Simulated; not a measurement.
# CaO (Fm-3m): O_i (8-fold void), q = −1, part 2 of 2

Wanted: the geometry of O_i (8-fold void) at charge −1 in CaO (Fm-3m), and the states that it brings. We take a cell of 54 host atoms with 1 O put in.

Plane-wave PAW DFT, r2SCAN and PBEsol; relaxation and single points of a defect supercell at fixed charge in a uniform background.

So far: The starting structure; Geometry, r2SCAN.

### Step 3. Single point

Level of this step: plane-wave PAW DFT, r2SCAN; single point of a charged defect supercell on the structure relaxed with r2SCAN; PAW set soft_1.

Defect states can disperse in a cell of this size, so the energy is taken again at a 2×2×2 shifted mesh, on the relaxed structure. This run also reports how far each state near the gap is spread, and the spin density at the nuclei.

The sampling is now a 2×2×2 shifted mesh.

Input file qm1_M1.point/input.yaml:

```yaml
crystal:
  checkpoint: "../qm1_M1.relax.run"
  host: checkpoint
total_charge: -1
basis:
  ecutwfc: 500
  xc_grid: 2
hamiltonian:
  xc: r2scan
  pseudopotentials: { kind: paw, paw: { folder: soft_1 } }
kpoints:
  mp_grid: { grid: [2, 2, 2], shift: [0.5, 0.5, 0.5] }
magnetization:
  spin_polarized: true
  initial_magnetization: 1
  spin_locking: { lock_magnetization: hard }
scf:
  occupations: { method: fermi_dirac, width: 0.01 }
  max_iter: 60
output:
  forces: true
  eigenvalues: true
  charged_corrections:
    epsilon: 3.85
    static_epsilon: 16.67
    defect_position: [0.083333, 0.75, 0.75]
  eigenstates: { localisation: true }
  populations: true
  efg: {}
  band_densities: [{ bands: [v1, v1] }, { bands: [c1, c1] }]
  write_density: true
  write_potential: true
  volumetric_format: npy
  elf: true
checkpoint:
  read: "../qm1_M1.relax.run"
  write: "../qm1_M1.point.run"
  compress: false
  write_wavefunctions: false
  write_every: 100000
```

Run with:

```
> dft run input.yaml --threads 4 --pin off --max-ram 15073MiB --backend cpu --events-out ev --progress --plain --runs-dir out
```

Numbers of over 12 decimals in the logs are rounded to 6 here.

Output:

```text
[...]
crystal.checkpoint: the structure is that of <dir>, a `relax` run, at its step 12: its result, under r2scan at a charge of -1 e; 55 atoms read, 0 with a starting moment; crystal.structure_sha256 for this input is
[...]
Crystal: 55 atoms, lattice volume = 744.345 Å³
Basis set: ecut = 500 eV, 18883 PW (Γ), exchange–correlation on 150×150×150 points (8 copies of the dense FFT grid, shifted against one another)
Bands: 275, of which v1, the nominal top of the filled ones, is band 220 counted from 1 (219 counted from 0)
Symmetry: 1 space group operations
[...]
k-points: 4 of 8 (time reversal used)
[...]
Stability of the state it starts from, as read at its close in the collinear treatment: not read, because the mixer in use, unlike msr1, does not test its closes by its own steps (another_mixer); its run was given moments
Starting moments: Σ|m| = 1 μB on 55 of 55 sites; this step starts from the density that it was given
[...]
SCF iter   9: F=-65194.880350 eV  HF=-65194.880350 eV  |F-HF|=1.38e-10  |Δ(HF+E_count)|=   2.93e-9  Δρ=7.16e-7 (↑6.26e-7 ↓7.16e-7)  dr2=8.68e-9  dr2_τ=1.39e-10  dr2_m=1.56e-10  M=1.000 μB ∫|m|=1.169 μB  ethr=9.98e-12  ⟨swp⟩=7.0  Hψ=10521  notcnv=0
SCF 1 converged in 9 iterations: F = -65194.880350 eV  dr2 = 8.68e-9
[...]
this state was not tested for a lower state beside it, because the mixer in use, unlike msr1, does not test its closes by its own steps (another_mixer; see scf.mixing.algorithm and scf.lower_state_search)
SCF converged after 9 iterations
Magnetization: 1.0000 μB (220.0000 up, 219.0000 down)
Absolute magnetization: 1.1719 μB (∫|ρ↑−ρ↓|, with the PAW one-centre terms)
[...]
Per-site moments (μB) at R_I (Å): [(8.566164859250096e-5, 0.925523), (0.00590386, 0.981523), (0.000107351, 0.923819), [... 52 left out ...]
Free energy (F): -65194.880350 eV
[...]
Internal energy: -65194.880350 eV  (E = F + TS)
E sigma→0 (E₀):  -65194.880350 eV
Fermi energy:    9.312238 (↑ 10.166917, ↓ 9.252417) eV
[...]
--- Forces (eV/Å), atoms counted from 1 ---
  atom   1  Ca     0.00944357     0.00737998     0.01355704
  atom   2  O      0.00305475    -0.00069350     0.00224543
  [... 2 atoms left out ...]
  atom   5  Ca     0.00006346     0.00656749     0.00686500
  [... 6 atoms left out ...]
  atom  12  O      0.00953296    -0.02699465     0.01365701
  atom  13  Ca    -0.00181488    -0.00208832    -0.01059339
  [... 2 atoms left out ...]
  atom  16  O     -0.01072965     0.01116998    -0.01480344
  atom  17  Ca     0.00043947     0.00071025     0.00055388
  atom  18  O     -0.02361595    -0.02198559    -0.02533784
  [... 16 atoms left out ...]
  atom  35  Ca    -0.00098777    -0.01039724    -0.00402568
  [... 13 atoms left out ...]
  atom  49  Ca     0.00766232    -0.00902307     0.00255320
  [... 4 atoms left out ...]
  atom  54  O     -0.01335818     0.01073067    -0.00698872
  atom  55  O      0.03259750     0.02057365     0.03624637
  max |Σ_I F_I| component: 6.02e-2 eV/Å
--- PAW observables at the nuclei: V_zz in 10²¹ V/m², potentials from the cell's mean, atoms counted from 1 ---
  [... 8 lines on atoms farther from the defect left out ...]
  atom   5  Ca V_zz =    -1.071126   η = 0.1203   by run symmetry: allowed
            electrostatic potential = -2216.603423 V   contact ρ = 41613.729674 e/Å³   contact ρ_s (e/Å³): all electrons +0.127336, valence +0.138982
  [... 12 lines on atoms farther from the defect left out ...]
  atom  12  O  V_zz =    +8.966970   η = 0.0043   by run symmetry: allowed
[...]
atom  13  Ca V_zz =    -5.821957   η = 0.0989   by run symmetry: allowed
[...]
atom  16  O  V_zz =    -1.897785   η = 0.2578   by run symmetry: allowed
[...]
atom  17  Ca V_zz =    -5.930396   η = 0.0994   by run symmetry: allowed
[...]
atom  18  O  V_zz =    -1.892812   η = 0.2380   by run symmetry: allowed
[...]
atom  35  Ca V_zz =    -5.821444   η = 0.1000   by run symmetry: allowed
[...]
atom  49  Ca V_zz =    -1.665173   η = 0.2542   by run symmetry: allowed
[...]
atom  54  O  V_zz =    -1.899949   η = 0.2565   by run symmetry: allowed
[...]
atom  55  O  V_zz =   +15.804058   η = 0.0014   by run symmetry: allowed
[...]
--- Charged-cell corrections in eV (Makov–Payne, q = -1.000 e, ε = 3.850 of the electrons, 16.670 with the ions) ---
[...]
E_corr1          = +0.595995  (monopole, q²α_M/2εL)
  F Makov-Payne    = n/a  (the rows are of the electrons' constant alone; dft place-levels tells what screens the charge)
[...]
--- Band table (eV; the first three rows and the last of 8) ---
[...]
[... further k-points left out ...]
--- Löwdin populations: 55 sites ---
  site symbol       q [e]    m [muB]
     0     Ca      8.3343    -0.0000
     1      O      7.3686     0.0053
  [... 2 atoms left out ...]
     4     Ca      8.3353     0.0006
  [... 6 atoms left out ...]
    11      O      7.1194     0.4189
    12     Ca      8.3227    -0.0033
  [... 2 atoms left out ...]
    15      O      7.3542     0.0164
    16     Ca      8.3218    -0.0033
    17      O      7.3564     0.0131
  [... 16 atoms left out ...]
    34     Ca      8.3227    -0.0034
  [... 13 atoms left out ...]
    48     Ca      8.3359    -0.0000
  [... 4 atoms left out ...]
    53      O      7.3545     0.0160
    54      O      7.0433     0.5438
  spilling = 0.018688 (of n_electrons = 439.000000)
--- Band densities, each state counted as filled ---
  window                                       electrons  max residual (eV)  cut levels
  bands: [v1, v1]                    1.000000 + 1.000000             1.6e-4           0
  bands: [c1, c1]                    1.000000 + 1.000000             3.6e-5           0
```

Run time: 4.5 min. Hardware: 4 threads of Arm Neoverse V1, shared host; peak memory 5.4 GiB; 17 min of CPU time.

Under r2SCAN at a 2×2×2 shifted mesh the largest force component on this structure is 0.04 eV/Å.

From eigenstates.tsv, first k-point; energies on the run's zero. The participation number counts the atoms that a state is spread over, of 55; bands count from 0.

| spin | band | energy (eV) | occupation | participation | largest share on | share |
| --- | --- | --- | --- | --- | --- | --- |
| down | 213 | 7.226 | 1.00 | 19.4 | O16 | 0.12 |
| down | 214 | 7.333 | 1.00 | 17.5 | O16 | 0.11 |
| down | 215 | 7.417 | 1.00 | 28.1 | O12 | 0.07 |
| down | 216 | 7.420 | 1.00 | 20.6 | O16 | 0.11 |
| down | 217 | 8.077 | 1.00 | 4.3 | O55 | 0.39 |
| down | 218 | 8.105 | 1.00 | 4.3 | O55 | 0.38 |
| down | 219 | 10.336 | 0.00 | 3.2 | O55 | 0.44 |
| down | 220 | 12.238 | 0.00 | 45.4 | Ca51 | 0.03 |
| down | 221 | 12.271 | 0.00 | 44.3 | Ca5 | 0.04 |
| down | 222 | 12.339 | 0.00 | 44.3 | Ca51 | 0.04 |
| down | 223 | 12.710 | 0.00 | 43.6 | Ca39 | 0.04 |
| up | 214 | 7.247 | 1.00 | 24.4 | O16 | 0.09 |
| up | 215 | 7.381 | 1.00 | 24.1 | O18 | 0.09 |
| up | 216 | 7.389 | 1.00 | 28.6 | O18 | 0.07 |
| up | 217 | 7.864 | 1.00 | 4.5 | O18 | 0.34 |
| up | 218 | 7.898 | 1.00 | 4.7 | O55 | 0.31 |
| up | 219 | 8.310 | 1.00 | 4.2 | O55 | 0.35 |
| up | 220 | 12.236 | 0.00 | 45.5 | Ca51 | 0.03 |
| up | 221 | 12.256 | 0.00 | 44.6 | Ca5 | 0.04 |
| up | 222 | 12.324 | 0.00 | 43.6 | Ca51 | 0.04 |
| up | 223 | 12.707 | 0.00 | 43.6 | Ca39 | 0.04 |
| up | 224 | 12.709 | 0.00 | 44.7 | Ca53 | 0.04 |

Under r2SCAN at the first k-point of a 2×2×2 shifted mesh, the highest filled state is spin up, spread over 4 of 55 atoms, and the lowest empty one, 2.03 eV above it, is spin down, spread over 3 of 55 atoms.

Valence electrons by atom (Löwdin), nearest atoms first, with the excess over far atoms of the same element, which can also hold differences between inequivalent host sites (the log counts sites from 0):

| atom | distance from the centre (Å) | electrons | excess |
| --- | --- | --- | --- |
| O55 | 0.45 | 7.043 | -0.329 |
| Ca5 | 1.91 | 8.335 | -0.001 |
| Ca13 | 2.18 | 8.323 | -0.013 |
| Ca35 | 2.18 | 8.323 | -0.013 |
| Ca17 | 2.20 | 8.322 | -0.014 |
| O18 | 2.34 | 7.356 | -0.016 |
| O54 | 2.35 | 7.355 | -0.018 |
| O16 | 2.35 | 7.354 | -0.018 |

The largest moments in the atoms' spheres: O55 0.49, O12 0.38, O16 0.02, O54 0.02, O18 0.01, Ca5 0.01 μB.

Contact couplings A = (2/3) μ0 ge μB gN μN ρs / (2S h), for each element's most abundant magnetic isotope:

| atom | isotope | distance from the centre (Å) | contact spin density (e/Å³) | A (MHz) |
| --- | --- | --- | --- | --- |
| O12 | 17O | 2.49 | 1.42 | -127.5 |
| O55 | 17O | 0.45 | 0.994 | -89.3 |
| Ca5 | 43Ca | 1.91 | 0.127 | -5.7 |
| O16 | 17O | 2.35 | 0.0463 | -4.2 |
| Ca35 | 43Ca | 2.18 | -0.0909 | 4.1 |
| Ca13 | 43Ca | 2.18 | -0.0909 | 4.1 |
| Ca17 | 43Ca | 2.20 | -0.0907 | 4.0 |
| O54 | 17O | 2.35 | 0.0448 | -4.0 |
| O18 | 17O | 2.34 | 0.0349 | -3.1 |
| O2 | 17O | 5.21 | 0.0179 | -1.6 |

Spin density in the bc plane at fractional x = 0.083, through the centre, with atoms of O within 0.45 Å of it.

Ten even steps from '_' (-0.08 × 1e-1 e/Å³) to '@' (8.30 × 1e-1 e/Å³), each cell a mean:
```
__________________________________________________________
__________________________________________________________
__________________________________________________________
____________________________________....__________________
____________________________________--##--::______________
____________________________________..==++@@==..__________
__________________________________________====..__________
__________________________________________________________
__________________________________________________________
__________________________________________________________
__________________________________________________________
__________________________________________________________
__________________________________________________________
__________________________________________________________
__________________________________________________________
__________________________________________________________
__________________________________________________________
__________________________________________________________
__________________________________________________________
__________________________________________________________
__________________________________________________________
__________________________________________________________
__________________________________________________________
__________________________________________________________
```
Columns run along b (10.2 Å), rows up along c (10.2 Å). Atoms in or near the plane, at fractional coordinates: O at (0.70, 0.77).

Valence density in the bc plane at fractional x = 0.083, through the centre, with atoms of O within 0.45 Å of it. It is the smooth field of the valence electrons, not physical close to the nuclei.

Ten steps, logarithmic in the rise over the least value, from '0' (0.0 e/Å³) to '9' (6.6 e/Å³), each cell a mean:
```
64222224665322212566421222467
64334433455444322345422344445
33235654233334442234322345543
11124665311123443356642235543
10012454310001222368975223432
10001233210000111258996422332
10000134421000012345786423453
41000135653100013554454324676
63222235675322223566422213577
54234433565433443455422222356
32235554333224554333322344333
10124565311113565421111345532
10012444310001345421000235543
10001233210000123321000023443
20000134431000013432000012343
42100135653100013565310012466
64222235675322223566522222467
64334433555433443356533443345
33235654333224565333323455433
11124565311113565421112456532
10012454310001344421000234432
10001233210000123321000012332
10000124421000013442100002343
42100135653111013565310112466
```
Columns run along b (10.2 Å), rows up along c (10.2 Å). Atoms in or near the plane, at fractional coordinates: O at (0.70, 0.77).

Electrostatic potential energy in the bc plane at fractional x = 0.083, through the centre, with atoms of O within 0.45 Å of it. With pseudopotentials it is smooth inside the atoms' cores, unlike the true potential.

Values in eV, 13 rows by 16 columns, each cell a mean:
```
 -8   8  11   8  -5 -10   5  11  11   2  -9   1  11  12   6 -10
  5   9   8   6   9   5   8  10  12  11   5   7  11  11   9   8
 11  11  11   9  11  11  11  12  12  12 -10 -14   6  11  10  12
  8  11  10   5   1   6  10  11   8   5   2  -9  -2   8  -1   0
 -3  10  11   5 -11 -10   6  11   9  -3  -9   5  12  10  -4 -16
  1   9  10   8   5  -2   5  10   8   7  -1   3  11  12   9   1
 10  11  11   7  11  10  10  11   7  10  10   9  11  11   9  11
 11  11  10   8   6   9  11  11   9   7   8  10  11  10   8   8
  0  10  11   4 -11  -6   8  11   8  -5 -10   4  11  10   1 -11
 -6   7  11   9   0  -7   4  11  10   5  -8  -1  10  10   8  -4
  7   9   9   5  11   8   9  11   5  10   9   7  10   6   7  10
 11  11  11  10  10  11  11  11  10   9  10  11  11  11   9  10
  4  10  10   4  -5   2  10  11   7  -3  -4   7  11  10   2  -5
```
Columns run along b (10.2 Å; values clipped at the 3rd and 97th percentile), rows up along c (10.2 Å). Atoms in or near the plane, at fractional coordinates: O at (0.70, 0.77).

### Step 4. Single point on the relaxed structure, PBEsol

PBEsol on the same structure is run to see how far the result rests on the functional, though not on the errors that semilocal functionals share; the sampling changes too, to one point at (¼, ¼, ¼), so differences hold both changes. This run also reports how far each state near the gap is spread, and the spin density at the nuclei.

The sampling is now one point at (¼, ¼, ¼).

Input file qm1_M1.pbesol/input.yaml:

```yaml
crystal:
  checkpoint: "../qm1_M1.relax.run"
  host: checkpoint
total_charge: -1
basis:
  ecutwfc: 420
  xc_grid: 2
hamiltonian:
  xc: pbesol
  pseudopotentials: { kind: paw, paw: { folder: soft_1 }, xc_functional: pbe }
kpoints:
  mp_grid: { grid: [1, 1, 1], shift: [0.25, 0.25, 0.25] }
magnetization:
  spin_polarized: true
  initial_magnetization: 1
  spin_locking: { lock_magnetization: hard }
scf:
  occupations: { method: fermi_dirac, width: 0.01 }
  max_iter: 60
output:
  forces: true
  eigenvalues: true
  charged_corrections:
    epsilon: 3.85
    static_epsilon: 16.67
    defect_position: [0.083333, 0.75, 0.75]
  eigenstates: { localisation: true }
  populations: true
  efg: {}
checkpoint:
  write: "../qm1_M1.pbesol.run"
  compress: false
  write_wavefunctions: false
  write_every: 100000
```

Output:

```text
[...]
Crystal: 55 atoms, lattice volume = 744.345 Å³
Basis set: ecut = 420 eV, 14361 PW (Γ), exchange–correlation on 144×144×144 points (8 copies of the dense FFT grid, shifted against one another)
Bands: 275, of which v1, the nominal top of the filled ones, is band 220 counted from 1 (219 counted from 0)
Symmetry: 1 space group operations
[...]
k-points: 1
[...]
Starting moments: Σ|m| = 1 μB on 2 of 55 sites
[...]
SCF iter   1: F=—  HF=-64236.763237 eV  |F-HF|=—  |Δ(HF+E_count)|=         —  Δρ=6.08e-2 (↑6.08e-2 ↓5.86e-2)  dr2=1.04e2  dr2_m=1.22e-1  M=1.000 μB ∫|m|=1.110 μB  β_m=0.30  ethr=3.10e-3  ⟨swp⟩=10.0  Hψ=2925  notcnv=0  defer=52
[...]
atom  54  O  V_zz =    -1.395541   η = 0.4076   by run symmetry: allowed
[...]
atom  55  O  V_zz =   +14.261764   η = 0.0084   by run symmetry: allowed
[...]
E_corr1          = +0.595995  (monopole, q²α_M/2εL)
[...]
--- Band table (eV) ---
[...]
--- Löwdin populations: 55 sites ---
  site symbol       q [e]    m [muB]
     0     Ca      8.3588    -0.0000
     1      O      7.3165     0.0088
  [... 2 atoms left out ...]
     4     Ca      8.3606     0.0008
  [... 6 atoms left out ...]
    11      O      7.0716     0.4152
    12     Ca      8.3471    -0.0026
  [... 2 atoms left out ...]
    15      O      7.2986     0.0248
    16     Ca      8.3454    -0.0026
    17      O      7.3038     0.0163
  [... 16 atoms left out ...]
    34     Ca      8.3470    -0.0026
  [... 13 atoms left out ...]
    48     Ca      8.3611     0.0000
  [... 4 atoms left out ...]
    53      O      7.2990     0.0241
    54      O      7.0263     0.4984
  spilling = 0.020290 (of n_electrons = 439.000000)
[key lines of the parts left out:]
SCF converged after 13 iterations
Magnetization: 1.0000 μB (220.0000 up, 219.0000 down)
Free energy (F): -64215.612325 eV
Fermi energy:    9.209201 (↑ 10.202314, ↓ 9.019006) eV
```

The job ended after 54 s (4 threads; peak memory 2.3 GiB; 3.5 min of CPU time).

Under PBEsol at one point at (¼, ¼, ¼) the largest force component on this structure is 0.04 eV/Å.

Under PBEsol at one point at (¼, ¼, ¼), the highest filled state is spin up, spread over 4 of 55 atoms, and the lowest empty one, 1.17 eV above it, is spin down, spread over 3 of 55 atoms.

The largest moments in the atoms' spheres: O55 0.44, O12 0.37, O16 0.02, O54 0.02, O18 0.02, Ca5 0.01 μB.

Isotropic hyperfine couplings from the contact spin densities (Fermi contact term with core polarisation, no dipolar part), the largest:

| atom | isotope | distance from the centre (Å) | contact spin density (e/Å³) | A (MHz) |
| --- | --- | --- | --- | --- |
| O12 | 17O | 2.49 | 1.05 | -94.4 |
| O55 | 17O | 0.45 | 0.556 | -49.9 |
| Ca5 | 43Ca | 1.91 | 0.0979 | -4.4 |
| Ca17 | 43Ca | 2.20 | -0.0661 | 2.9 |
| O16 | 17O | 2.35 | 0.0322 | -2.9 |

From the caveats of place-levels on the r2SCAN run of this state at a 2×2×2 shifted mesh, each cut to its opening words:

- charge −1 (1 μB): it parts from the run at its places by a charge that spreads by about 1.5 Å along one vector (1.4 Å or more is wide), by the spins about the atoms, where the [...]
- charge −1 (1 μB): its displacements don't fall off away from the defect: farther atoms stand 0.018 Å off the host's places
- charge −1 (1 μB): flagged: stability check not made

### Step 5. Outcome

| Quantity | Value |
| --- | --- |
| charge | −1 |
| total moment | 1.00 μB, locked in the input |
| energy gained in the first finished relaxation of this state as set up | 3.54 eV, from the start as set up |
| largest displacement from the places given at the start (r2SCAN) | 0.45 Å |
| neighbours of O55 (r2SCAN) | O 2.04, Ca 2.08, Ca 2.09, Ca 2.09, Ca 2.36, O 2.54, O 2.54, O 2.56 Å |
| highest filled state at the first k-point (r2SCAN, 2×2×2 shifted mesh) | spin up, spread over 4 of 55 atoms |
| lowest empty state at the first k-point (r2SCAN, 2×2×2 shifted mesh) | 2.03 eV above it, spin down, spread over 3 of 55 atoms |
| largest moment in an atom's sphere (r2SCAN, 2×2×2 shifted mesh) | 0.49 μB on O55 |
| largest contact hyperfine coupling (r2SCAN, 2×2×2 shifted mesh) | -128 MHz (17O, O12) |
| highest filled state at the first k-point (PBEsol, one point at (¼, ¼, ¼)) | spin up, spread over 4 of 55 atoms |
| lowest empty state at the first k-point (PBEsol, one point at (¼, ¼, ¼)) | 1.17 eV above it, spin down, spread over 3 of 55 atoms |
| largest moment in an atom's sphere (PBEsol, one point at (¼, ¼, ¼)) | 0.44 μB on O55 |
| largest contact hyperfine coupling (PBEsol, one point at (¼, ¼, ¼)) | -94 MHz (17O, O12) |

At charge −1 the cell relaxes by 3.54 eV from its start (a figure that depends in part on that start) in its first finished relaxation; after the last one (r2SCAN) atoms stand up to 0.45 Å from the places given at the start; at the first k-point (r2SCAN, 2×2×2 shifted mesh) the highest filled state is spread over 4 of 55 atoms and the lowest empty one lies 2.03 eV above it. place-levels (r2SCAN) holds charge −1 at 1 μB, and puts (0/−1) at 2.94 eV (no change of the lowest state) and (−1/−2) at 2.32 eV (no change of the lowest state) above the valence top, with a gap of 4.20 eV. The energy fell by 3.542 eV from the randomly displaced start; against the sites as typed, O55 ends farthest off, by 0.45 Å, once the mean shift is taken out. Against a neutral run at the same places, place-levels reads the difference in charge as wide (1.50 Å where it is widest against the cell, wide from 1.44 Å); the carrier so read can be that of either run. Keep in mind (r2SCAN results): r2SCAN makes the gap too small and tends to spread out bound carriers.

[Logs are printed without paths, hosts, clocks, repeated set-up lines and the standing remarks that a program may print on its own settings, such as how far it seeks lower states.]

[Hosts, paths, dates, database ids (printed as entryN), source tags and the programs' standing remarks are cut or masked in the printed files.]

[A defect's name tells the site on which it was built; relaxed atoms can leave that site.]

[For some hosts the program warned that the k-mesh of the response run may be too coarse for force constants and the static dielectric constant; such warnings are not shown here.]
